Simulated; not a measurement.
# GaP under uniaxial strain along [110]

How do the gap, the valleys and the masses of GaP change under stress along [110]? The cell was relaxed beforehand at this level; its volume lies 0.1 % over that of the starting entry.

Method: DFT r2SCAN, spin-orbit coupling, plane waves, PAW; PAW set soft_1.

## Step 1: The starting structure

It takes space group F-43m (No. 216, cubic). Conventional cell: a = 5.451 Å, b = 5.451 Å, c = 5.451 Å, α = 90.00°, β = 90.00°, γ = 90.00°. Nearest to Ga lie 4 P at 2.36 Å. Nearest to P lie 4 Ga at 2.36 Å. Farther neighbours are not listed.

## Step 2: Tighter thresholds

The runs that follow take small differences, which need a base closer to rest than an ordinary relaxation gives.

input.yaml reads:

```yaml
crystal:
  lattice:
    - [0.0, 2.72525, 2.72525]
    - [2.72525, 0.0, 2.72525]
    - [2.72525, 2.72525, 0.0]
  atoms:
    - { symbol: Ga, position: [0.0, 0.0, 0.0] }
    - { symbol: P, position: [0.75, 0.75, 0.75] }
kpoints:
  mp_grid: { grid: [8, 8, 8] }
hamiltonian:
  xc: r2scan
  pseudopotentials: { kind: paw_fr, paw: { folder: soft_1 } }
scf:
  occupations: { method: fixed }
output:
  forces: true
  stress: true
  eigenvalues: true
magnetization:
  noncollinear: true
  spin_orbit: true
relax:
  adjacent_minimum: "off"
  f_tol: 0.001
  max_steps: 60
  cell: { stress_tol: 0.01 }
```

Run with:

```bash
> dft run input.yaml --threads 4 --pin off --max-ram 9216MiB --backend cpu --events-out ev --progress --plain --runs-dir out
```

Numbers of over 12 decimals in the logs are rounded to 6 here.

The log of the run:

```text
Engine: dft, x86_64-unknown-linux-gnu
Pseudopotentials: kind: paw_fr
Pseudopotential: Ga, paw, valence charge 13, recommended cutoff 500 eV (meta_gga), soft_1/Ga.paw
Pseudopotential: P, paw, valence charge 5, recommended cutoff 500 eV (meta_gga), soft_1/P.paw
Functional definition: r2SCAN
  parameter k0 = 0.174
  parameter k1 = 0.065
  parameter a1 = 4.9479
[...]
F+E_penalty+E_count = -4547.77506793 eV   max|allowed force component| = 4.163e-17 eV/Å   (the final SCF, on the basis selected at the relaxed cell)
  cell:  # Å, volume = 40.5030 Å³
    - [0, 2.725749, 2.725749]
    - [2.725749, 0, 2.725749]
    - [2.725749, 2.725749, 0]
  atoms:
    - { symbol: Ga, position: [0, 0, 0] }
    - { symbol: P, position: [0.750000, 0.750000, 0.750000] }
[key lines of the parts left out:]
SCF converged after 5 iterations
Magnetization: |M| = 0.0000 μB,  M = (+0.0000, +0.0000, +0.0000) μB
Free energy (F): -4547.775068 eV
Fermi energy:    6.903408 eV
P = ⅓ Tr σ = 0.0001 GPa (0.001 kbar)
```

Run time: 70 s. Hardware: 4 threads of Intel Xeon at 2.50GHz (Skylake/Cascade Lake), shared host; peak memory 0.66 GiB; 2.1 min of CPU time.

Little changed from the start: no atom moved by 0.005 Å and no cell edge by 0.1 %.

Numbers from this step:

```
free energy                         : -4547.7751 eV
pressure                            : 5.39e-5 GPa
energy per atom                     : -2273.8875 eV
volume per atom                     : 20.25 Å³/atom
VBM k                               : 0, 0, 0
CBM k                               : 0, 0.375, 0.375
gap on the ground-state mesh        : 1.870 eV
direct gap on the ground-state mesh : 2.336 eV
```

## Step 3: Cell, strain +0 %

A self-consistent run at this geometry gives its density, potential and energy.

The unstrained member of the series.

input.yaml, the sections that differ from step 2:

```yaml
crystal:
  lattice:
    - [0.0, 2.7257486371, 2.7257486371]
    - [2.7257486371, 0.0, 2.7257486371]
    - [2.7257486371, 2.7257486371, 0.0]
  atoms:
    - { symbol: Ga, position: [0.0, 0.0, 0.0] }
    - { symbol: P, position: [0.75, 0.75, 0.75] }
scf:
  occupations: { method: gaussian, width: 0.02 }
# kpoints, hamiltonian, output, magnetization: as in step 2
# relax: removed
```

The log of the run:

```text
[...]
Crystal: 2 atoms, lattice volume = 40.503 Å³
Basis set: ecut = 500 eV, 965 PW (Γ), exchange–correlation on 120×120×120 points (64 copies of the dense FFT grid, shifted against one another)
Bands: 26, of which v1, the nominal top of the filled ones, is band 18 counted from 1 (17 counted from 0)
[...]
k-point 0: bands = [... 14 lower, 6.9034, 6.9034, 6.9034, 6.9034, 9.2394, 9.2394, 10.9404, 10.9404, ... 4 higher]
  k-point 1: bands = [... 14 lower, 6.6090, 6.6090, 6.6643, 6.6681, 9.7679, 9.7679, 11.3561, 11.3561, ... 4 higher]
  k-point 2: bands = [... 14 lower, 6.1534, 6.1534, 6.2138, 6.2184, 9.4215, 9.4215, 11.8997, 11.8997, ... 4 higher]
  k-point 28: bands = [... 14 lower, 3.1578, 3.1751, 3.3135, 3.3621, 11.9078, 11.9112, 12.1583, 12.1849, ... 4 higher]
[key lines of the parts left out:]
SCF converged after 7 iterations
Magnetization: |M| = 0.0000 μB,  M = (+0.0000, +0.0000, +0.0000) μB
Free energy (F): -4547.775068 eV
Fermi energy:    7.838434 eV
P = ⅓ Tr σ = -0.0001 GPa (-0.001 kbar)
```

Elapsed: 22 s, on 4 threads; peak memory 0.63 GiB.

The pressure is 0.00 GPa.

The run ends at a pressure of 0.00 GPa.

## Step 4: Band edges, strain +0 %

Central differences along 13 directions give the curvature at each extremum. Two step lengths are used, which the caption names.

input.yaml, the sections that differ from step 3:

```yaml
scf:
  occupations: { method: gaussian, width: 0.01 }
  n_extra_bands: 16
output:
  eigenvalues: true
  eigenstates:
    kpoints:
      - [0.0, 0.426507558, 0.426507558]
      - [0.0, 0.429978088, 0.429978088]
      - [0.003470531, 0.426507558, 0.429978088]
      - [0.003470531, 0.429978088, 0.426507558]
      - [0.002454036, 0.428961593, 0.431415629]
      - [-0.002454036, 0.428961593, 0.426507558]
      - [0.002454036, 0.431415629, 0.428961593]
      - [-0.002454036, 0.426507558, 0.428961593]
      [... 204 more points cut here ...]
checkpoint:
  read: start.run
  write: ck
  compress: false
  write_wavefunctions: false
  write_every: 100000
# crystal, kpoints, hamiltonian, magnetization: as in step 3
```

The log of the run:

```text
[...]
Crystal: 2 atoms, lattice volume = 40.503 Å³
Basis set: ecut = 500 eV, 965 PW (Γ), exchange–correlation on 120×120×120 points (64 copies of the dense FFT grid, shifted against one another)
Bands: 34, of which v1, the nominal top of the filled ones, is band 18 counted from 1 (17 counted from 0)
Symmetry: 24 space group operations + 24 with time reversal
[...]
k-point 0: bands = [... 14 lower, 6.9034, 6.9034, 6.9034, 6.9034, 9.2395, 9.2395, 10.9404, 10.9404, ... 12 higher]
  k-point 1: bands = [... 14 lower, 6.6090, 6.6090, 6.6644, 6.6681, 9.7680, 9.7680, 11.3561, 11.3561, ... 12 higher]
  k-point 2: bands = [... 14 lower, 6.1534, 6.1534, 6.2139, 6.2184, 9.4215, 9.4215, 11.8998, 11.8998, ... 12 higher]
  k-point 28: bands = [... 14 lower, 3.1578, 3.1751, 3.3135, 3.3622, 11.9078, 11.9112, 12.1583, 12.1849, ... 12 higher]
[key lines of the parts left out:]
SCF converged after 3 iterations
Magnetization: |M| = 0.0000 μB,  M = (+0.0000, +0.0000, +0.0000) μB
Free energy (F): -4547.775068 eV
Fermi energy:    7.838549 eV
```

Elapsed: 49 s, on 4 threads; peak memory 0.73 GiB; 2.4 min of CPU time.

Principal masses from central differences at 0.008 and 0.03 1/Å; none where several bands meet, where no mass tensor could be fitted or where the gap at the point is too small for a parabola. Band extrema:

| band | point | k1 | k2 | k3 | valleys in the zone | degeneracy | E - E_VBM (eV) | direct gap there (eV) | m1 (m_e) | m2 (m_e) | m3 (m_e) | DOS mass of one valley (m_e) | conductivity mass (m_e) | non-parabolicity (1/eV) |
| --- | --- | --- | --- | --- | --- | --- | --- | --- | --- | --- | --- | --- | --- | --- |
| conduction | Γ-X | 0 | 0.4265 | 0.4265 | 6 | 2 | 1.819 | 4.541 | 0.226 | 0.226 | 1.03 | 0.375 | 0.305 | - |
| conduction | L | 0 | 0 | -0.5 | 4 | 2 | 2.017 | 3.181 | 0.139 | 0.139 | 1.7 | 0.321 | 0.201 | - |
| conduction | Γ | 0 | 0 | 0 | 1 | 2 | 2.336 | 2.336 | 0.132 | 0.132 | 0.132 | 0.132 | 0.132 | - |
| valence | Γ | 0 | 0 | 0 | 1 | 4 | 0 | 2.336 | - | - | - | - | - | - |

The gap is 1.819 eV.

## Step 5: Cell, strain -0.5 %

The strain along the axis is imposed. The two axes across it are adjusted in a few runs until their stresses vanish, with the ions relaxed where symmetry leaves them free; the last run is shown.

The cell differs from the one that the last finished run ended in (c 3.855 → 3.836 Å).

input.yaml, the sections that differ from step 4:

```yaml
crystal:
  lattice:
    - [-0.0069613378, 2.7190812317, 2.7313655402]
    - [2.7190812317, -0.0069613378, 2.7313655402]
    - [2.7121198939, 2.7121198939, 0.0]
  atoms:
    - { symbol: Ga, position: [0.0, 0.0, 0.0] }
    - { symbol: P, position: [0.75, 0.75, 0.75] }
scf:
  occupations: { method: gaussian, width: 0.02 }
output:
  forces: true
  stress: true
  eigenvalues: true
relax:
  adjacent_minimum: "off"
  f_tol: 0.001
  max_steps: 60
# kpoints, hamiltonian, magnetization: as in step 4
# checkpoint: removed
```

The log of the run:

```text
[...]
k-point 94: bands = [... 14 lower, 4.0881, 4.0881, 4.1561, 4.1561, 8.8298, 8.8298, 9.0459, 9.0459, ... 4 higher]
--- Relaxed structure (4 steps of the walk, 4 accepted, 0 SCFs on fresh bases) ---
  F+E_penalty+E_count = -4547.77459941 eV   max|allowed force component| = 1.010e-4 eV/Å
  atoms:
    - { symbol: Ga, position: [0.00034038, 0.00034038, -0.00034038] }
    - { symbol: P, position: [0.749660, 0.749660, 0.750340] }
[key lines of the parts left out:]
SCF converged after 2 iterations
Magnetization: |M| = 0.0000 μB,  M = (+0.0000, +0.0000, +0.0000) μB
Free energy (F): -4547.774599 eV
Fermi energy:    7.874943 eV
P = ⅓ Tr σ = 0.2516 GPa (2.516 kbar)
```

Wall time 2.4 min (4 threads); peak memory 0.77 GiB; 5.5 min of CPU time.

Hardly anything moved in the relaxation; the energy changed by under 0.2 meV an atom.

With a free strain of +0.01 % and +0.21 %, built into this cell, the stress on the free axes is gone.

## Step 6: Band edges, strain -0.5 %

input.yaml reads:

```yaml
crystal:
  lattice:
    - [-0.0069613378, 2.7190812317, 2.7313655402]
    - [2.7190812317, -0.0069613378, 2.7313655402]
    - [2.7121198939, 2.7121198939, 0.0]
  atoms:
    - { symbol: Ga, position: [0.0003403801, 0.0003403801, -0.0003403801] }
    - { symbol: P, position: [0.7496596199, 0.7496596199, 0.7503403801] }
kpoints:
  mp_grid: { grid: [8, 8, 8] }
hamiltonian:
  xc: r2scan
  pseudopotentials: { kind: paw_fr, paw: { folder: soft_1 } }
scf:
  occupations: { method: gaussian, width: 0.01 }
  n_extra_bands: 16
output:
  eigenvalues: true
  eigenstates:
    kpoints:
      - [2.5408e-05, 0.428308782, 0.42833419]
      - [1.6544e-05, 0.431770824, 0.431787368]
      - [0.00348745, 0.428299919, 0.431787368]
      - [0.00350309, 0.431786465, 0.42833419]
      - [0.002467174, 0.430750548, 0.433217721]
      - [-0.002428893, 0.430763083, 0.42833419]
      - [0.002478233, 0.433215908, 0.430775956]
      - [-0.002439953, 0.428297722, 0.430775956]
      [... 310 more points cut here ...]
magnetization:
  noncollinear: true
  spin_orbit: true
checkpoint:
  read: start.run
  write: ck
  compress: false
  write_wavefunctions: false
  write_every: 100000
```

The log of the run:

```text
[...]
Crystal: 2 atoms, lattice volume = 40.388 Å³
Basis set: ecut = 500 eV, 973 PW (Γ), exchange–correlation on 120×120×120 points (64 copies of the dense FFT grid, shifted against one another)
Bands: 34, of which v1, the nominal top of the filled ones, is band 18 counted from 1 (17 counted from 0)
Symmetry: 4 space group operations + 4 with time reversal
[...]
k-point 0: bands = [... 14 lower, 6.9248, 6.9248, 6.9589, 6.9589, 9.2992, 9.2992, 10.9721, 10.9721, ... 12 higher]
  k-point 1: bands = [... 14 lower, 6.6356, 6.6356, 6.6910, 6.6948, 9.8014, 9.8017, 11.3767, 11.3852, ... 12 higher]
  k-point 2: bands = [... 14 lower, 6.1754, 6.1754, 6.2365, 6.2411, 9.4448, 9.4448, 11.9280, 11.9301, ... 12 higher]
  k-point 94: bands = [... 14 lower, 4.0881, 4.0881, 4.1561, 4.1561, 8.8298, 8.8298, 9.0459, 9.0459, ... 12 higher]
[key lines of the parts left out:]
SCF converged after 3 iterations
Magnetization: |M| = 0.0000 μB,  M = (+0.0000, +0.0000, +0.0000) μB
Free energy (F): -4547.774599 eV
Fermi energy:    7.875042 eV
```

Elapsed: 85 s, on 4 threads; peak memory 0.87 GiB.

Principal masses from central differences at 0.008 and 0.03 1/Å; none where several bands meet, where no mass tensor could be fitted or where the gap at the point is too small for a parabola; none for the valence maximum, since another band lies close below it and the curvature changes within a few kT or between the two step lengths. Band extrema:

| band | point | k1 | k2 | k3 | valleys in the zone | degeneracy | E - E_VBM (eV) | direct gap there (eV) | m1 (m_e) | m2 (m_e) | m3 (m_e) | DOS mass of one valley (m_e) | conductivity mass (m_e) | non-parabolicity (1/eV) |
| --- | --- | --- | --- | --- | --- | --- | --- | --- | --- | --- | --- | --- | --- | --- |
| conduction | Γ-X | 0 | 0.4283 | 0.4283 | 4 | 2 | 1.782 | 4.547 | 0.226 | 0.226 | 1.03 | 0.375 | 0.306 | - |
| conduction | Γ-X | 0.4311 | 0.4311 | 0 | 2 | 2 | 1.82 | 4.539 | 0.202 | 0.257 | 1.12 | 0.388 | 0.309 | - |
| conduction | L | 0 | 0.5 | 0 | 2 | 2 | 2.033 | 3.197 | 0.138 | 0.143 | 1.77 | 0.326 | 0.202 | - |
| conduction | L | 0 | 0 | 0.5 | 2 | 2 | 1.98 | 3.179 | 0.139 | 0.141 | 1.75 | 0.324 | 0.201 | - |
| conduction | Γ | 0 | 0 | 0 | 1 | 2 | 2.34 | 2.34 | 0.128 | 0.133 | 0.139 | 0.133 | 0.133 | - |
| valence | Γ | 0 | 0 | 0 | 1 | 2 | 0 | 2.34 | - | - | - | - | - | - |

The gap is 1.782 eV, -38 meV against the first member of the series.

## Step 7: Cell, strain +0.5 %

The cell differs from the one that the last finished run ended in (c 3.836 → 3.874 Å, α 60.2 → 59.8°, β 60.2 → 59.8°; other edges change by under 0.2 %).

input.yaml, the sections that differ from step 6:

```yaml
crystal:
  lattice:
    - [0.0069613378, 2.7324160424, 2.7201317339]
    - [2.7324160424, 0.0069613378, 2.7201317339]
    - [2.7393773803, 2.7393773803, 0.0]
  atoms:
    - { symbol: Ga, position: [0.0, 0.0, 0.0] }
    - { symbol: P, position: [0.75, 0.75, 0.75] }
scf:
  occupations: { method: gaussian, width: 0.02 }
output:
  forces: true
  stress: true
  eigenvalues: true
relax:
  adjacent_minimum: "off"
  f_tol: 0.001
  max_steps: 60
# kpoints, hamiltonian, magnetization: as in step 6
# checkpoint: removed
```

The log of the run:

```text
[...]
Crystal: 2 atoms, lattice volume = 40.617 Å³
Basis set: ecut = 500 eV, 989 PW (Γ), exchange–correlation on 120×120×120 points (64 copies of the dense FFT grid, shifted against one another)
Bands: 26, of which v1, the nominal top of the filled ones, is band 18 counted from 1 (17 counted from 0)
[...]
k-point 94: bands = [... 14 lower, 3.9945, 3.9945, 4.0610, 4.0610, 8.7246, 8.7246, 8.9192, 8.9192, ... 4 higher]
--- Relaxed structure (4 steps of the walk, 4 accepted, 0 SCFs on fresh bases) ---
  F+E_penalty+E_count = -4547.77461017 eV   max|allowed force component| = 9.697e-5 eV/Å
  atoms:
    - { symbol: Ga, position: [-0.000335186, -0.000335186, 0.000335186] }
    - { symbol: P, position: [0.750335, 0.750335, 0.749665] }
[key lines of the parts left out:]
SCF converged after 2 iterations
Magnetization: |M| = 0.0000 μB,  M = (+0.0000, +0.0000, +0.0000) μB
Free energy (F): -4547.774610 eV
Fermi energy:    7.797100 eV
P = ⅓ Tr σ = -0.2459 GPa (-2.459 kbar)
```

The job ended after 2.3 min (4 threads; peak memory 0.78 GiB).

No atom moved by 0.005 Å in the relaxation.

With a free strain of -0.01 % and -0.21 %, built into this cell, the stress on the free axes is gone.

## Step 8: Band edges, strain +0.5 %

input.yaml reads:

```yaml
crystal:
  lattice:
    - [0.0069613378, 2.7324160424, 2.7201317339]
    - [2.7324160424, 0.0069613378, 2.7201317339]
    - [2.7393773803, 2.7393773803, 1.0e-10]
  atoms:
    - { symbol: Ga, position: [-0.000335186, -0.000335186, 0.000335186] }
    - { symbol: P, position: [0.750335186, 0.750335186, 0.749664814] }
kpoints:
  mp_grid: { grid: [8, 8, 8] }
hamiltonian:
  xc: r2scan
  pseudopotentials: { kind: paw_fr, paw: { folder: soft_1 } }
scf:
  occupations: { method: gaussian, width: 0.01 }
  n_extra_bands: 16
output:
  eigenvalues: true
  eigenstates:
    kpoints:
      - [-2.4942e-05, 0.428831025, 0.428806083]
      - [-1.6078e-05, 0.432310045, 0.432293966]
      - [0.003454078, 0.428839888, 0.432293966]
      - [0.003438437, 0.432294404, 0.428806083]
      - [0.002441364, 0.431297331, 0.433738695]
      - [-0.002478713, 0.431284796, 0.428806083]
      - [0.002430304, 0.433740042, 0.431272389]
      - [-0.002467654, 0.428842084, 0.431272389]
      [... 310 more points cut here ...]
magnetization:
  noncollinear: true
  spin_orbit: true
checkpoint:
  read: start.run
  write: ck
  compress: false
  write_wavefunctions: false
  write_every: 100000
```

The log of the run:

```text
[...]
Crystal: 2 atoms, lattice volume = 40.617 Å³
Basis set: ecut = 500 eV, 989 PW (Γ), exchange–correlation on 120×120×120 points (64 copies of the dense FFT grid, shifted against one another)
Bands: 34, of which v1, the nominal top of the filled ones, is band 18 counted from 1 (17 counted from 0)
Symmetry: 4 space group operations + 4 with time reversal
[...]
k-point 0: bands = [... 14 lower, 6.8588, 6.8588, 6.8822, 6.8822, 9.1774, 9.1774, 10.9028, 10.9028, ... 12 higher]
  k-point 1: bands = [... 14 lower, 6.5828, 6.5828, 6.6382, 6.6419, 9.7331, 9.7334, 11.3147, 11.3291, ... 12 higher]
  k-point 2: bands = [... 14 lower, 6.1312, 6.1312, 6.1923, 6.1968, 9.3985, 9.3985, 11.8670, 11.8695, ... 12 higher]
  k-point 94: bands = [... 14 lower, 3.9945, 3.9945, 4.0610, 4.0610, 8.7246, 8.7246, 8.9192, 8.9192, ... 12 higher]
[key lines of the parts left out:]
SCF converged after 3 iterations
Magnetization: |M| = 0.0000 μB,  M = (+0.0000, +0.0000, +0.0000) μB
Free energy (F): -4547.774610 eV
Fermi energy:    7.797154 eV
```

Run time: 88 s. Hardware: 4 threads; peak memory 0.88 GiB; 4.6 min of CPU time.

Principal masses from central differences at 0.008 and 0.03 1/Å; none where several bands meet, where no mass tensor could be fitted or where the gap at the point is too small for a parabola; none for the valence maximum, since another band lies close below it and the curvature changes within a few kT or between the two step lengths. Band extrema:

| band | point | k1 | k2 | k3 | valleys in the zone | degeneracy | E - E_VBM (eV) | direct gap there (eV) | m1 (m_e) | m2 (m_e) | m3 (m_e) | DOS mass of one valley (m_e) | conductivity mass (m_e) | non-parabolicity (1/eV) |
| --- | --- | --- | --- | --- | --- | --- | --- | --- | --- | --- | --- | --- | --- | --- |
| conduction | Γ-X | 0 | 0.4288 | 0.4288 | 4 | 2 | 1.823 | 4.544 | 0.226 | 0.227 | 1.05 | 0.378 | 0.307 | - |
| conduction | Γ-X | 0.4286 | 0.4286 | 0 | 2 | 2 | 1.779 | 4.51 | 0.204 | 0.255 | 1.03 | 0.377 | 0.306 | - |
| conduction | L | 0 | 0.5 | 0 | 2 | 2 | 1.965 | 3.143 | 0.137 | 0.142 | 1.76 | 0.325 | 0.201 | - |
| conduction | L | 0 | 0 | 0.5 | 2 | 2 | 2.02 | 3.179 | 0.139 | 0.141 | 1.77 | 0.325 | 0.202 | - |
| conduction | Γ | 0 | 0 | 0 | 1 | 2 | 2.295 | 2.295 | 0.126 | 0.131 | 0.136 | 0.131 | 0.131 | - |
| valence | Γ | 0 | 0 | 0 | 1 | 2 | 0 | 2.295 | - | - | - | - | - | - |

The gap is 1.779 eV, -40 meV against the first member of the series.

(Continued in part 2 of 3.)

[Launcher and loader lines and one remark on files are left out of these logs.]

[Logs are printed without paths, hosts, clocks, repeated set-up lines and the standing remarks that a program may print on its own settings, such as how far it seeks lower states.]

[Hosts, paths, dates, database ids (printed as entryN), source tags and the programs' standing remarks are cut or masked in the printed files.]
